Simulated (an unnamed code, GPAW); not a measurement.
# TiTeO (model structure): what the settings do to the optical spectrum

Aim: to see which settings the spectrum of TiTeO (model structure) depends on. The structure is a model built here, which may or may not match a known phase. The cell is first relaxed with the unnamed code.

Method: DFT, RPBE, plane-wave PAW (GPAW data sets), scalar-relativistic, RPA, optical limit, in GPAW 26.7.0.

This is a report of a sequence of runs, with most program output left out.

## (1) Starting point

The cell holds 3 atoms: 1 Te, 1 Ti and 1 O. Its edges and angles: a = 3.290 Å, b = 3.290 Å, c = 29.432 Å, α = 90.0°, β = 90.0°, γ = 120.0°. All S replaced by O in a single layer of TiTeS. Vacuum lies along c. The height across the vacuum is the one that the program set for its solve, not the one typed.

## (2) Relaxation

Spectra hang on bond lengths, so the cell is first brought to its minimum.

This step: DFT, RPBE, plane-wave PAW, default files, scalar-relativistic, relaxation (unnamed code).

The input, input.yaml:

```yaml
crystal:
  lattice:
    - [3.2896478995, -5.8e-09, 0.0]
    - [-1.6448239447, 2.8489186533, 0.0]
    - [0.0, 0.0, 19.08473845]
  atoms:
    - { symbol: Te, position: [0.6666666667, 0.3333333333, 0.573778] }
    - { symbol: Ti, position: [0.0, 0.0, 0.48442442] }
    - { symbol: O, position: [0.3333333333, 0.6666666667, 0.426222] }
  periodic: [true, true, false]
kpoints:
  mp_grid: { grid: [8, 8, 1] }
scf:
  occupations: { method: fermi_dirac, width: 0.05 }
hamiltonian:
  xc: rpbe
output:
  forces: true
  stress: true
  write_density: true
  write_potential: true
  elf: true
  volumetric_format: npy
relax:
  f_tol: 0.02
  max_steps: 50
  cell: {}
```

Launch:

```bash
dft run input.yaml --threads 1 --pin off --max-ram 4096MiB --backend cpu --events-out ev --progress --plain --runs-dir out
```

Elapsed: 59 s, on 1 thread of Arm Neoverse V1, shared host; peak memory 0.46 GiB.

With the open boundary the program solves in a cell lengthened to 29.4 Å along the normal; volumes below are of that cell.

The steps of the relaxation:

```
step  energy less that of the first step (eV)  largest force component (eV/Å)  volume (Å³)
   1                                   0.0000                          7.3475       275.84
   2                                  -1.2618                          1.6243       279.02
   3                                  -1.3892                          0.3568       288.15
   4                                  -1.4010                          0.0851       286.85
   5                                  -1.4011                          0.0807       287.21
   6                                  -1.4014                          0.0042       287.06
  7*                                  -1.4051                          0.0040       287.06
   8                                  -1.4050                          0.0008       287.40
  9*                                  -1.4051                          0.0008       287.40
```

Relaxation steps marked * repeat the geometry before them on a plane-wave basis chosen anew for their cell, so energy and pressure can jump there.

Forces are held to the 6 operations that the run works with; a distortion that breaks them can't arise in this run.

```
cell as run  before  after  change
      a (Å)   3.290  3.358  +2.1 %
      b (Å)   3.290  3.358  +2.1 %
```

The atoms that moved most (Å, along periodic axes as changes of fractional coordinates times the final cell, across vacuum about the mean position):

```
atom     dx     dy      dz  length
 Ti2  0.000  0.000  -0.262   0.262
  O3  0.000  0.000   0.195   0.195
 Te1  0.000  0.000   0.067   0.067
```

The relaxed structure:

```xyz
3
Lattice="3.3579 0.0000 0.0000 -1.6789 2.9080 0.0000 0.0000 0.0000 29.4321" Properties=species:S:1:pos:R:3
Te    1.6789    0.9693   11.0174
Ti    0.0000    0.0000    8.9829
O     0.0000    1.9387    8.3295
```

The relaxation ends with a largest force component of 8.1e-4 eV/Å.

## (3) Ground state

First the ground state: is it a metal or has it a gap?

This step: DFT, RPBE, plane-wave PAW (GPAW data sets), scalar-relativistic, ground state (GPAW 26.7.0).

The cell differs from the one that the last finished run ended in (c 29.432 → 19.085 Å).

The input, gs.py:

```python
from ase import Atoms
from ase.dft.bandgap import bandgap
from gpaw import GPAW, PW, FermiDirac

atoms = Atoms(['Te', 'Ti', 'O'],
              cell=[[3.357869566804, -0.000000005894, 0.000000000000],
                    [-1.678934778297, 2.908000350394, 0.000000000000],
                    [0.000000000000, 0.000000000000, 19.084738450000]],
              scaled_positions=[[0.666666666667, 0.333333333333, 0.570419436900],
                                [1.000000000000, 0.000000000000, 0.463818572700],
                                [0.333333333333, 0.666666666667, 0.429580563100]],
              pbc=[True, True, False])
atoms.calc = GPAW(mode=PW(500), xc='RPBE', kpts={'size': (8, 8, 1), 'gamma': True},
                  occupations=FermiDirac(0.05), maxiter=150, txt='gs.txt')
print('energy (eV)', atoms.get_potential_energy())
print('Fermi level (eV)', atoms.calc.get_fermi_level())
print('valence electrons', atoms.calc.get_number_of_electrons())
print('gap (eV)', bandgap(atoms.calc, output=None)[0])
print('direct gap (eV)', bandgap(atoms.calc, direct=True, output=None)[0])
atoms.calc.write('gs.gpw')
```

Launch:

```bash
OMP_NUM_THREADS=1 python gs.py
```

This run has no spin polarisation, although Ti can carry a moment.

This step gave:

| Property | Result |
| --- | --- |
| energy | -18.62 eV |
| Fermi energy | -0.2748 eV |
| electrons | 24 |

There are states at the Fermi level within the smearing, so the occupations stay smeared and the carriers get a Drude term.

## (4) Bands for the response

At the fixed density, many empty bands are solved on the mesh of the response, since the spectrum sums over them.

This step: DFT, RPBE, plane-wave PAW (GPAW data sets), scalar-relativistic, bands at fixed density (GPAW 26.7.0).

The input, nscf.py:

```python
from ase.dft.bandgap import bandgap
from gpaw import GPAW, FermiDirac

calc = GPAW('gs.gpw').fixed_density(kpts={'size': (30, 30, 1), 'gamma': True}, nbands=52, convergence={'bands': 46},
                                    occupations=FermiDirac(0.05), txt='nscf.txt')
print('gap (eV)', bandgap(calc, output=None)[0])
print('direct gap (eV)', bandgap(calc, direct=True, output=None)[0])
print('top band over the Fermi level (eV)', min(calc.get_eigenvalues(kpt=k)[45] for k in range(len(calc.get_ibz_k_points()))) - calc.get_fermi_level())
calc.write('full.gpw', mode='all')
```

Launch:

```bash
OMP_NUM_THREADS=1 python nscf.py
```

## (5) Dielectric function, RPA

Transitions between filled and empty bands, summed over the zone, give the optical response, so mesh, band count and broadening shape it.

The induced potential is part of this response.

This step: DFT, RPBE, plane-wave PAW (GPAW data sets), scalar-relativistic, RPA, optical limit (GPAW 26.7.0).

The input, df.py:

```python
from gpaw.response.df import DielectricFunction

df = DielectricFunction('full.gpw', frequencies={'type': 'nonlinear', 'domega0': 0.03, 'omega2': 8},
                        ecut=30,
                        eta=0.2,
                        nbands=46,
                        truncation='2D',
                        rate=0.03,
                        txt='df.txt')
for direction in ['x', 'z']:
    df.get_polarizability(xc='RPA', direction=direction, filename=f'df_{direction}.csv')
```

Launch:

```bash
OMP_NUM_THREADS=1 python df.py
```

Read-outs, printed or worked out from the files:

```
strongest absorbance peak : 7.660 eV
peak absorbance           : 13.44 %
```

The absorbance of the free sheet, E ∥ x by photon energy; read off at these points:

```
photon energy (eV)  absorbance of the free sheet, E ∥ x (%)
              0.50                                     2.13
              1.00                                     6.79
              1.50                                     7.18
              1.84                                     10.7
              2.00                                     9.80
              2.50                                     6.62
              3.00                                     8.02
              3.50                                     8.18
              3.59                                     8.35
              4.00                                     6.51
              4.50                                     7.41
              4.70                                     8.61
              5.00                                     8.30
              5.50                                     7.75
              6.00                                     6.56
              6.50                                     7.76
              7.00                                     10.3
              7.50                                     13.3
              7.67                                     13.4
              8.00                                     11.7
              8.50                                     8.62
              9.00                                     6.32
              9.50                                     6.05
             10.00                                     4.96
             10.50                                     4.87
             11.00                                     4.63
             11.50                                     4.83
             12.00                                     4.36
             12.50                                     4.04
             13.00                                     3.86
             13.50                                     3.98
             14.00                                     3.91
             14.50                                     3.77
             15.00                                     3.99
             15.50                                     3.73
             16.00                                     3.39
             16.50                                     3.40
```

## (6) Tetrahedron sum

Another way to do the sum over the zone.

df.py, as its differences from that of step 5:

```diff
@@ -7,5 +7,6 @@
                         truncation='2D',
+                        integrationmode='tetrahedron integration',
                         rate=0.03,
                         txt='df.txt')
-for direction in ['x', 'z']:
+for direction in ['x']:
     df.get_polarizability(xc='RPA', direction=direction, filename=f'df_{direction}.csv')
```

Launch:

```bash
OMP_NUM_THREADS=1 python df.py
```

Read-outs, printed or worked out from the files:

* strongest absorbance peak: 7.759 eV
* peak absorbance: 12.65 %

The tetrahedron sum gives smoother curves; where it departs from the point sum, at least one of the two isn't converged on this mesh.

The runs together. Table of absorbance of the free sheet by photon energy; read off at these points:

```
photon energy (eV)  base run (%)  tetrahedron sum (%)
              0.50          2.13                 2.27
              1.00          6.79                 7.45
              1.50          7.18                 7.35
              1.84          10.7                 10.4
              1.88          10.6                 10.4
              2.00          9.80                 9.77
              2.50          6.62                 7.10
              3.00          8.02                 8.10
              3.50          8.18                 8.31
              3.59          8.35                 8.38
              4.00          6.51                 6.77
              4.50          7.41                 7.72
              4.70          8.61                 8.76
              5.00          8.30                 8.46
              5.50          7.75                 7.64
              6.00          6.56                 6.67
              6.50          7.76                 6.87
              7.00          10.3                 7.76
              7.50          13.3                 11.8
              7.67          13.4                 12.5
              7.79          13.1                 12.6
              8.00          11.7                 12.0
              8.50          8.62                 9.16
              9.00          6.32                 6.81
              9.50          6.05                 5.72
             10.00          4.96                 5.35
             10.50          4.87                 4.96
             11.00          4.63                 4.91
             11.50          4.83                 4.91
             12.00          4.36                 4.61
             12.50          4.04                 4.13
             13.00          3.86                 4.08
             13.50          3.98                 4.21
             14.00          3.91                 3.89
             14.50          3.77                 3.74
             15.00          3.99                 3.87
             15.50          3.73                 3.63
             16.00          3.39                 3.42
             16.50          3.40                 3.35
```

The strongest peak goes from 7.66 to 7.76 eV.

## (7) Another setting tried

In this try the input is made faulty on purpose, to show what that does.

df.py, as its differences from that of step 6:

```diff
@@ -4,6 +4,5 @@
                         ecut=30,
-                        eta=0.2,
+                        eta=2.0,
                         nbands=46,
                         truncation='2D',
-                        integrationmode='tetrahedron integration',
                         rate=0.03,
```

Launch:

```bash
OMP_NUM_THREADS=1 python df.py
```

The run finished. A setting was moved off its sound value on purpose, so it serves as a test and not as the result.

The fault put into the input: a broadening of electronvolts.

The cure is to go back to the base run's input.

The strongest peak hardly moves (7.660 to 7.648 eV). The lines are 2 eV wide here and 0.2 eV there, which moves peaks by itself.

The runs together. Absorbance of the free sheet against photon energy; read off at these points:

```
photon energy (eV)  sound run (%)  this run (%)
              0.50           2.13         0.599
              1.00           6.79          1.36
              1.50           7.18          2.50
              1.84           10.7          3.26
              2.00           9.80          3.59
              2.50           6.62          4.48
              3.00           8.02          5.15
              3.50           8.18          5.65
              3.59           8.35          5.73
              4.00           6.51          6.03
              4.50           7.41          6.34
              4.70           8.61          6.46
              5.00           8.30          6.62
              5.50           7.75          6.87
              6.00           6.56          7.12
              6.50           7.76          7.39
              7.00           10.3          7.64
              7.50           13.3          7.78
              7.67           13.4          7.79
              8.00           11.7          7.73
              8.50           8.62          7.50
              9.00           6.32          7.15
              9.50           6.05          6.75
             10.00           4.96          6.36
             10.50           4.87          6.02
             11.00           4.63          5.72
             11.50           4.83          5.45
             12.00           4.36          5.21
             12.50           4.04          5.00
             13.00           3.86          4.81
             13.50           3.98          4.65
             14.00           3.91          4.50
             14.50           3.77          4.37
             15.00           3.99          4.24
             15.50           3.73          4.11
             16.00           3.39          3.99
             16.50           3.40          3.86
```

## (8) Local-field cutoff, 20 eV

Local fields come from the short-wavelength part of the response; the cutoff sets how many plane waves describe it.

The input, df.py:

```python
from gpaw.response.df import DielectricFunction

df = DielectricFunction('full.gpw', frequencies={'type': 'nonlinear', 'domega0': 0.03, 'omega2': 8},
                        ecut=20,
                        eta=0.2,
                        nbands=46,
                        truncation='2D',
                        rate=0.03,
                        txt='df.txt')
for direction in ['z']:
    df.get_polarizability(xc='RPA', direction=direction, filename=f'df_{direction}.csv')
```

Launch:

```bash
OMP_NUM_THREADS=1 python df.py
```

The local-field cutoff is low, so local fields may not be converged.

(Continued in part 2 of 2.)

[Machine, clock and banner lines and Python warnings are left out of the logs.]

[Logs are printed without paths, hosts, clocks, repeated set-up lines and the standing remarks that a program may print on its own settings, such as how far it seeks lower states.]

[Hosts, paths, dates, database ids (printed as entryN), source tags and the programs' standing remarks are cut or masked in the printed files.]
